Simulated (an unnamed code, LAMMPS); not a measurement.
# A ladder of settings on liquid ethyl methyl carbonate at 300 K (120 atoms)

Aim: see how far forces, energy, pressure and gap of liquid ethyl methyl carbonate at 300 K (120 atoms) move when the settings change, and what each change costs. A setting counts as converged where the r.m.s. difference of forces stays under 1 % of the r.m.s. force.

Main program and level: unnamed code; Kohn-Sham DFT, PBE+D3(BJ), PAW (set soft_2), plane waves.

## 1. The starting structure

The cell holds 120 atoms: 32 C, 24 O and 64 H. Its edges and angles: a = 11.104 Å, b = 11.104 Å, c = 11.104 Å, α = 90.0°, β = 90.0°, γ = 90.0°. 8 ethyl methyl carbonate placed at random, at 1.01 g/cm³; overlaps pushed apart, then 10 ps at 450 K with MMFF94 bonds, angles, torsions, charges and radii (Halgren, J. Comput. Chem. 17, 490 (1996)) in harmonic and 12-6 forms. Snapshot after 20 ps at 300 K and fixed volume.

What the set-up can't give: The network of contacts between molecules at the start is that of the classical potential that made the cell, and needn't be the one that DFT or experiment would give. The density was typed from a rule of thumb and may lie off the real one at this temperature. Only the Γ point is sampled in the main run, in a cell whose shortest periodic width is 11 Å.

## 2. Making the structure

A classical potential makes the cell.

This step: classical MD, MMFF94 bonds, angles, torsions, charges and radii (Halgren, J. Comput. Chem. 17, 490 (1996)) in harmonic and 12-6 forms (LAMMPS 22 Jul 2025 - Update 4).

Contents of in.lmp:

```
# liquid ethyl methyl carbonate
units real
atom_style full
boundary p p p
bond_style harmonic
angle_style harmonic
dihedral_style opls
improper_style harmonic
special_bonds lj 0 0 0.5 coul 0 0 0.75
read_data data.lmp
neigh_modify delay 0 every 1 check yes one 4000
comm_modify cutoff 12.0
timestep 0.5
thermo_style custom step time temp pe press density
thermo_modify norm yes
# push overlapping molecules apart
pair_style soft 2.6
pair_coeff * * 0.0
variable a equal ramp(1,60)
fix ad all adapt 1 pair soft a * * v_a
velocity all create 450 878621 mom yes dist gaussian
fix lim all nve/limit 0.03
fix lan all langevin 450 450 50 878622 zero yes
thermo 1000
run 3000 post no
unfix ad
pair_style lj/cut/coul/long 9.0
pair_modify mix arithmetic tail yes
pair_coeff 1 1 0.0678 3.3680   # C
pair_coeff 2 2 0.0763 3.0430   # O
pair_coeff 3 3 0.0678 3.4070   # C
pair_coeff 4 4 0.0763 2.9870   # O
pair_coeff 5 5 0.0216 2.5400   # H
kspace_style pppm 1.0e-4
# [... 17 lines left out ...]
compute msd all msd com yes
thermo 5000
fix md all nvt temp 300 300 100
run 20000 post no
print "== T300: mean square displacement over the hold $(c_msd[4]:%.2f) A^2"
unfix md
uncompute msd
write_dump all custom T300.dump id type xs ys zs modify sort id
```

On the command line:

```
$ lmp -in in.lmp -log none -nocite
```

Numbers of over 12 decimals in the logs are rounded to 6 here.

Log:

```text
LAMMPS (22 Jul 2025 - Update 4)
Reading data file ...
  orthogonal box = (0 0 0) to (11.10443 11.10443 11.10443)
  120 atoms
  orthogonal box = (0 0 0) to (11.10443 11.10443 11.10443)
  112 bonds
  184 angles
  152 dihedrals
  8 impropers
   Step          Time           Temp          PotEng         Press         Density
         0   0              450            0.19619969     1547.4497      1.010001
      1000   500            406.95089      1.2411171      15146.274      1.010001
      2000   1000           467.00383      1.198192       20107.285      1.010001
      3000   1500           454.43298      1.3297785      18510.504      1.010001
[... 29 lines left out ...]
   Step          Time           Temp          PotEng         Press         Density
[... 4 lines left out ...]
   Step          Time           Temp          PotEng         Press         Density
[... 2 lines left out ...]
     25000   24000          328.07681     -2.2690853      566.97849      1.010001
     30000   29000          301.90613     -2.4461233     -2808.7123      1.010001
     35000   34000          315.43429     -2.3319761      4870.6527      1.010001
     37000   36000          314.12513     -2.3725849     -1118.2757      1.010001
== T300: mean square displacement over the hold 4.70 A^2
```

The input also reads data.lmp (atoms, bonds and types; not printed here).

## 3. Plane-wave single point

The first run fixes the reference, at a cutoff of 420 eV.

Contents of input.yaml:

```yaml
crystal:
  lattice:
    - [11.10443, 0.0, 0.0]
    - [0.0, 11.10443, 0.0]
    - [0.0, 0.0, 11.10443]
  atoms:
    - { symbol: C, position: [0.69295, 0.02057, 0.05035] }
    - { symbol: C, position: [0.70685, 0.13569, 0.98351] }
    - { symbol: O, position: [0.59422, 0.1565, 0.9281] }
    - { symbol: C, position: [0.59722, 0.25358, 0.84751] }
    - { symbol: O, position: [0.68494, 0.3144, 0.8303] }
    - { symbol: O, position: [0.4902, 0.26113, 0.78866] }
    - { symbol: C, position: [0.48129, 0.36171, 0.71692] }
    - { symbol: H, position: [0.77671, 0.00362, 0.1028] }
    - { symbol: H, position: [0.6236, 0.0391, 0.11948] }
    - { symbol: H, position: [0.65281, 0.93296, 0.0078] }
    - { symbol: H, position: [0.7795, 0.12496, 0.91672] }
    - { symbol: H, position: [0.74299, 0.2046, 0.04148] }
    - { symbol: H, position: [0.51045, 0.34017, 0.62374] }
    - { symbol: H, position: [0.38512, 0.3803, 0.71626] }
    - { symbol: H, position: [0.52021, 0.44467, 0.75045] }
    - { symbol: C, position: [0.81314, 0.53632, 0.02017] }
    - { symbol: C, position: [0.68295, 0.55609, 0.02391] }
    - { symbol: O, position: [0.66063, 0.67631, 0.05983] }
    - { symbol: C, position: [0.62942, 0.68765, 0.17216] }
    - { symbol: O, position: [0.61804, 0.6069, 0.24824] }
    - { symbol: O, position: [0.61574, 0.80861, 0.19719] }
    - { symbol: C, position: [0.62464, 0.83559, 0.3194] }
    - { symbol: H, position: [0.83895, 0.44474, 0.00761] }
    - { symbol: H, position: [0.84219, 0.59053, 0.94213] }
    - { symbol: H, position: [0.85656, 0.56514, 0.10662] }
    - { symbol: H, position: [0.63725, 0.48983, 0.07508] }
    - { symbol: H, position: [0.64484, 0.55323, 0.93637] }
    - { symbol: H, position: [0.6582, 0.93202, 0.32485] }
    - { symbol: H, position: [0.53462, 0.83472, 0.36002] }
    - { symbol: H, position: [0.69107, 0.77605, 0.36626] }
    - { symbol: C, position: [0.5566, 0.82505, 0.67735] }
    - { symbol: C, position: [0.62359, 0.74668, 0.76401] }
    - { symbol: O, position: [0.74349, 0.73251, 0.71604] }
    - { symbol: C, position: [0.74628, 0.63473, 0.64278] }
    - { symbol: O, position: [0.66179, 0.57955, 0.60508] }
    - { symbol: O, position: [0.86598, 0.6066, 0.62601] }
    - { symbol: C, position: [0.88031, 0.50445, 0.54595] }
    - { symbol: H, position: [0.5628, 0.79015, 0.58077] }
    - { symbol: H, position: [0.45332, 0.83386, 0.68888] }
    - { symbol: H, position: [0.59363, 0.91431, 0.68149] }
    - { symbol: H, position: [0.57261, 0.66352, 0.78453] }
    - { symbol: H, position: [0.63384, 0.79931, 0.84206] }
    - { symbol: H, position: [0.82542, 0.52406, 0.46918] }
    - { symbol: H, position: [0.97666, 0.48938, 0.53105] }
    - { symbol: H, position: [0.85278, 0.41902, 0.58876] }
    - { symbol: C, position: [0.33397, 0.05481, 0.0697] }
    - { symbol: C, position: [0.34614, 0.9493, 0.14756] }
    - { symbol: O, position: [0.22828, 0.91428, 0.17882] }
    - { symbol: C, position: [0.23926, 0.82492, 0.26784] }
    - { symbol: O, position: [0.33335, 0.76969, 0.29365] }
    - { symbol: O, position: [0.1246, 0.79641, 0.31168] }
    - { symbol: C, position: [0.12108, 0.67721, 0.35205] }
    - { symbol: H, position: [0.42309, 0.08374, 0.05223] }
    - { symbol: H, position: [0.28749, 0.03166, 0.98523] }
    - { symbol: H, position: [0.28916, 0.13158, 0.11528] }
    - { symbol: H, position: [0.40085, 0.9678, 0.22791] }
    - { symbol: H, position: [0.39453, 0.87098, 0.10635] }
    - { symbol: H, position: [0.10235, 0.68084, 0.45055] }
    - { symbol: H, position: [0.04495, 0.64195, 0.30911] }
    - { symbol: H, position: [0.19045, 0.61525, 0.33412] }
    - { symbol: C, position: [0.27111, 0.66661, 0.6554] }
    - { symbol: C, position: [0.26023, 0.68631, 0.79027] }
    - { symbol: O, position: [0.34688, 0.60536, 0.83662] }
    - { symbol: C, position: [0.34136, 0.60386, 0.95658] }
    - { symbol: O, position: [0.2843, 0.67438, 0.02024] }
    - { symbol: O, position: [0.39168, 0.50366, 0.00294] }
    - { symbol: C, position: [0.36911, 0.49578, 0.13144] }
    - { symbol: H, position: [0.36505, 0.65956, 0.61994] }
    - { symbol: H, position: [0.22448, 0.58756, 0.61646] }
    - { symbol: H, position: [0.22831, 0.74135, 0.61095] }
    - { symbol: H, position: [0.17333, 0.65, 0.81845] }
    - { symbol: H, position: [0.27785, 0.77688, 0.81333] }
    - { symbol: H, position: [0.39884, 0.571, 0.19214] }
    - { symbol: H, position: [0.27011, 0.50829, 0.13915] }
    - { symbol: H, position: [0.39716, 0.4065, 0.16413] }
    - { symbol: C, position: [0.9327, 0.90088, 0.52439] }
    - { symbol: C, position: [0.91128, 0.02355, 0.47272] }
    - { symbol: O, position: [0.78403, 0.0501, 0.46933] }
    [... 36 atom lines left out ...]
    - { symbol: H, position: [0.02267, 0.7589, 0.99363] }
    - { symbol: H, position: [0.87166, 0.86165, 0.86546] }
    - { symbol: H, position: [0.01085, 0.85499, 0.78464] }
    - { symbol: H, position: [0.18374, 0.31022, 0.80768] }
    - { symbol: H, position: [0.23291, 0.181, 0.70507] }
    - { symbol: H, position: [0.11864, 0.29351, 0.66772] }
kpoints:
  mp_grid: { grid: [1, 1, 1] }
hamiltonian:
  xc: pbe
  dispersion: d3bj
scf:
  occupations: { method: fermi_dirac, width: 0.05 }
output:
  forces: true
  stress: true
  populations: true
  dos:
    method: { smearing: { sigma: 0.1 } }
    de: 0.1
    projected: { site_lists: { C: [C], H: [H], O: [O] } }
  eigenvalues: true
  write_density: true
  write_potential: true
  volumetric_format: npy
  elf: true
```

On the command line:

```
$ dft run input.yaml --threads 4 --pin off --max-ram 8192MiB --backend cpu --events-out ev --progress --plain --runs-dir out
```

Log:

```text
Engine: dft, aarch64-unknown-linux-gnu
Pseudopotentials: kind: paw
Pseudopotential: C, paw, valence charge 4, recommended cutoff 420 eV (normal), C.paw
Pseudopotential: O, paw, valence charge 6, recommended cutoff 420 eV (normal), O.paw
Pseudopotential: H, paw, valence charge 1, recommended cutoff 420 eV (normal), H.paw
[... 5 lines on functional and potentials left out ...]
Crystal: 120 atoms, lattice volume = 1369.269 Å³
Basis set: ecut = 420 eV, 26865 PW (Γ), exchange–correlation on 150×150×150 points (8 copies of the dense FFT grid, shifted against one another)
Bands: 288, of which v1, the nominal top of the filled ones, is band 168 counted from 1 (167 counted from 0)
Symmetry: 1 space group operations
Space group: P1 (ITA 1), of the structure as read, at distance tolerance 1.1e-4 Å
k-points: 1
[... 7 lines on functional and potentials left out ...]
Initial density: superposition of atomic densities (neutral atoms: chi_scale 0, normalization atom), corrected by the library's trained network
Initial wavefunctions: pseudopotential atomic-orbital guess
Functional: x = pbe(κ = 0.804, μ = 0.219515), c = pbe(β = 0.066725)
SCF iter   1: F=—  HF=-22663.419017 eV  |F-HF|=—  |Δ(HF+E_count)|=         —  Δρ=4.35e-3  dr2=2.75e-1  ethr=1.77e-3  ⟨swp⟩=6.0  Hψ=1325  notcnv=0  defer=20
preconditioner: auto → Resta (q_TF=auto, 2.159 Å⁻¹)  ε∞=2.3  [insulator: Δε(μ)=5.390 eV  Ē_g=15.829 eV  σ=0.050 eV  W_gap=1.00  n_scr=250 (ndim 8)  ℏωp=18.0 eV  f_vac=0.295  D(μ)=0.00/eV (n_scr^D=0)  ε∞_Penn≈2.3]
SCF iter   2: F=—  HF=-22663.383383 eV  |F-HF|=—  |Δ(HF+E_count)|=   3.56e-2  Δρ=2.16e-3  dr2=6.66e-2  ethr=8.17e-5  ⟨swp⟩=2.0  Hψ=429  notcnv=0  defer=114
SCF iter   3: F=—  HF=-22663.390224 eV  |F-HF|=—  |Δ(HF+E_count)|=   6.84e-3  Δρ=1.42e-3  dr2=2.81e-2  ethr=1.98e-5  ⟨swp⟩=2.0  Hψ=346  notcnv=0  defer=114
SCF iter   4: F=—  HF=-22663.385742 eV  |F-HF|=—  |Δ(HF+E_count)|=   4.48e-3  Δρ=4.16e-4  dr2=2.85e-3  ethr=8.37e-6  ⟨swp⟩=2.0  Hψ=339  notcnv=0  defer=114
SCF iter   5: F=—  HF=-22663.385381 eV  |F-HF|=—  |Δ(HF+E_count)|=   3.61e-4  Δρ=1.70e-4  dr2=4.72e-4  ethr=8.48e-7  ⟨swp⟩=2.0  Hψ=324  notcnv=0  defer=114
SCF iter   6: F=—  HF=-22663.385292 eV  |F-HF|=—  |Δ(HF+E_count)|=   8.89e-5  Δρ=8.16e-5  dr2=8.43e-5  ethr=1.40e-7  ⟨swp⟩=2.0  Hψ=341  notcnv=0  defer=114
SCF iter   7: F=—  HF=-22663.383902 eV  |F-HF|=—  |Δ(HF+E_count)|=   1.39e-3  Δρ=2.44e-5  dr2=7.30e-6  ethr=2.51e-8  ⟨swp⟩=2.0  Hψ=454  notcnv=0  defer=114
SCF iter   8: F=—  HF=-22663.383903 eV  |F-HF|=—  |Δ(HF+E_count)|=   6.41e-7  Δρ=1.48e-5  dr2=2.67e-6  ethr=2.17e-9  ⟨swp⟩=2.0  Hψ=341  notcnv=0  defer=114
SCF iter   9: F=—  HF=-22663.383903 eV  |F-HF|=—  |Δ(HF+E_count)|=   3.94e-7  Δρ=4.02e-6  dr2=2.11e-7  ethr=7.93e-10  ⟨swp⟩=2.0  Hψ=341  notcnv=0  defer=114
SCF iter  10: F=-22663.383903 eV  HF=-22663.383903 eV  |F-HF|=2.02e-8  |Δ(HF+E_count)|=   6.14e-9  Δρ=1.82e-6  dr2=4.20e-8  ethr=2.98e-11  ⟨swp⟩=18.0  Hψ=2386  notcnv=0
SCF 1 converged in 10 iterations: F = -22663.383903 eV  dr2 = 4.20e-8
  greatest PAW one-centre occupation: 0.879 electrons in one spin orbital (limit 2), on the O atom at site 34 (counted from 0), in its partial waves of l = 0
WARN: The input density's exchange-correlation potential varies sharply where the density is thin. Do not read a vacuum level from v_tot or v_xc, or from such a field of the output density. On a cell that repeats whose density bears no net charge and no dipole along the vacuum's axis use v_es (v_loc + v_h of the components); [...]
SCF converged after 10 iterations
Free energy (F): -22663.383903 eV
Harris-Foulkes:  -22663.383903 eV  (|F-HF|=2.02e-8)
Internal energy: -22663.383903 eV  (E = F + TS)
E sigma→0 (E₀):  -22663.383903 eV
Fermi energy:    0.682113 eV
--- Per-component energies (eV) ---
  E_band       = -3026.774425
  E_kinetic    = 8006.780750
  E_local      = -29732.206827  (includes V_loc(G=0)·N_el)
  E_nonlocal   = 2131.899376
  E_hartree    = 11286.041584
  E_xc         = -3865.357062
  E_vxc        = -4879.073008  (∫ρ·V_xc dr)
  E_paw        = -7013.943647  (= ΣΔE_a)
  E_vpaw       = -1126.232608  (= ΣTr[D̂ρ^β])
  E_aug_tail   = -0.029029  (compensation charges beyond the density's cutoff)
  E_ewald      = -3471.440911
  E_disp       = -5.128137  (pairwise vdW)
  E_smearing   = -0.000000  (= −TS)
  E_closure    = -0.000000  (closes the sum)
  Σ components = -22663.383903   (vs F -22663.383903, Δ=0.00e0)
--- Forces (eV/Å), atoms counted from 1 ---
  atom   1  C     -1.01823552    -1.44376110     1.55523976
  atom   2  C      1.31144498    -1.68559138    -1.28511415
  atom   3  O     -0.75903153     1.98376341    -1.35142082
  atom   4  C     -0.53946815    -1.75746510     0.43594768
  atom   5  O      0.44248991     0.69770950    -0.02728983
  atom   6  O      1.27962505    -1.52281043     2.28233826
  atom   7  C     -1.28074106     1.20092808    -1.97194441
  atom   8  H     -0.37115135    -0.32740088    -0.43255754
  atom   9  H      0.14714935    -0.16580250     0.17418377
  atom  10  H      1.25346246     1.79832356     0.12350794
  atom  11  H     -0.23912000     0.13811224    -0.38810458
  atom  12  H     -0.44152184     0.88131869     0.59307436
  atom  13  H      0.02618567     0.33300781     0.37313114
  atom  14  H     -0.35927495     0.07128572    -0.43051168
[...]
atom 119  H      0.07434987     0.46063824     0.42791312
  atom 120  H      0.86389871     0.06730272    -0.35513436
  max |Σ_I F_I| component: 6.07e-5 eV/Å
--- Stress (GPa, compression-positive) ---
       -0.054574      -0.182388      -0.184908
       -0.182388       1.011813      -1.174180
       -0.184908      -1.174180       1.443434
  P = ⅓ Tr σ = 0.8002 GPa (8.002 kbar)
--- Band table (eV) ---
  k-point 0: bands = ["-24.4177", "-24.3466", "-24.1164", "-24.1062", [... 272 levels ...], "10.1676", "10.1888", "10.2881", "10.3306", "10.3784", "10.4198", "10.4609", "10.5338", "10.6054", "10.6271", "10.6612", "10.7209"]
--- Löwdin populations: 120 sites ---
  site symbol       q [e]
     0      C      4.4247
     1      C      4.0570
     2      O      6.2894
[...]
119      H      0.7989
  spilling = 0.013629 (of n_electrons = 336.000000)
```

Elapsed: 14 s, on 4 threads of Arm Neoverse V2, shared host; peak memory 1.4 GiB.

The column dr2 measures how far the density is from self-consistency, as an energy; F and HF (Harris–Foulkes) agree once it is small.

The program notes that the exchange-correlation potential is rough where the density is thin.

Read from the output:

| Quantity | Value |
| --- | --- |
| free energy | -22663.3839 eV |
| free energy per atom | -188.8615 eV/atom |
| SCF cycles | 10 |
| pressure | 0.8002 GPa |
| r.m.s. force component | 0.9001 eV/Å |
| longest force | 3.858 eV/Å |
| Fermi energy | 0.6821 eV |
| gap (highest filled to lowest empty level) | 5.343 eV |
| spilling of the projection | 0.01363 |

The r.m.s. force component of 0.90 eV/Å and the pressure of 0.80 GPa set the scale for the differences below.

## 4. Functional RPBE+D3(BJ)

This functional strengthens the gradient correction of exchange, which tends to weaken binding against PBE. Besides, the parameters of the dispersion term change with the functional.

This step: Kohn-Sham DFT, RPBE+D3(BJ), PAW (set soft_2), plane waves (unnamed code).

input.yaml, the sections that differ from step 3:

```yaml
hamiltonian:
  xc: rpbe
  dispersion: d3bj
output:
  forces: true
  stress: true
  populations: true
  dos:
    method: { smearing: { sigma: 0.15 } }
    de: 0.1
    projected: { site_lists: { C: [C], H: [H], O: [O] } }
  eigenvalues: true
# crystal, kpoints, scf: as in step 3
```

Log:

```text
[...]
Crystal: 120 atoms, lattice volume = 1369.269 Å³
Basis set: ecut = 420 eV, 26865 PW (Γ), exchange–correlation on 150×150×150 points (8 copies of the dense FFT grid, shifted against one another)
Bands: 288, of which v1, the nominal top of the filled ones, is band 168 counted from 1 (167 counted from 0)
Symmetry: 1 space group operations
[...]
k-points: 1
[...]
SCF iter   1: F=—  HF=-22766.774315 eV  |F-HF|=—  |Δ(HF+E_count)|=         —  Δρ=5.41e-3  dr2=3.40e-1  ethr=1.77e-3  ⟨swp⟩=6.0  Hψ=1326  notcnv=0  defer=18
[...]
SCF iter   9: F=—  HF=-22766.713070 eV  |F-HF|=—  |Δ(HF+E_count)|=   6.50e-7  Δρ=4.30e-6  dr2=2.38e-7  ethr=7.37e-10  ⟨swp⟩=2.0  Hψ=336  notcnv=0  defer=114
SCF iter  10: F=-22766.713070 eV  HF=-22766.713070 eV  |F-HF|=4.28e-8  |Δ(HF+E_count)|=   8.63e-8  Δρ=1.69e-6  dr2=3.66e-8  ethr=2.98e-11  ⟨swp⟩=14.0  Hψ=1759  notcnv=0
SCF 1 converged in 10 iterations: F = -22766.713070 eV  dr2 = 3.66e-8
[...]
SCF converged after 10 iterations
Free energy (F): -22766.713070 eV
[...]
Internal energy: -22766.713070 eV  (E = F + TS)
E sigma→0 (E₀):  -22766.713070 eV
Fermi energy:    0.805422 eV
[...]
Σ components = -22766.713070   (vs F -22766.713070, Δ=0.00e0)
--- Forces (eV/Å), atoms counted from 1 ---
  atom   1  C     -1.07001391    -1.58406085     1.67729266
  atom   2  C      1.53433518    -1.58920417    -1.31118626
  atom   3  O     -0.94106940     1.84401372    -1.29226488
  atom   4  C     -0.52518533    -1.76655436     0.45806256
[...]
atom 120  H      0.87421505     0.06702939    -0.36280178
  max |Σ_I F_I| component: 8.65e-5 eV/Å
--- Stress (GPa, compression-positive) ---
        0.512750      -0.204532      -0.158982
       -0.204532       1.669810      -1.295133
       -0.158982      -1.295133       1.893404
  P = ⅓ Tr σ = 1.3587 GPa (13.587 kbar)
--- Band table (eV) ---
[...]
--- Löwdin populations: 120 sites ---
  site symbol       q [e]
     0      C      4.4105
     1      C      4.0468
     2      O      6.2920
[...]
119      H      0.8023
  spilling = 0.014066 (of n_electrons = 336.000000)
```

Elapsed: 14 s, on 4 threads; peak memory 1.4 GiB.

Forces differ from the reference by 91 meV/Å r.m.s., 10 % of their size; the pressure by +0.56 GPa and the gap by -0.0053 eV.

(Continued in part 2 of 3.)

[Logs are printed without paths, hosts, clocks, repeated set-up lines and the standing remarks that a program may print on its own settings, such as how far it seeks lower states.]

[Hosts, paths, dates, database ids (printed as entryN), source tags and the programs' standing remarks are cut or masked in the printed files.]

[The MMFF94 radii named for the starting cell were scaled by 0.96; in molecules described by MMFF94, hydrogen bound to N, O or S took a small fixed 12-6 site in their place.]
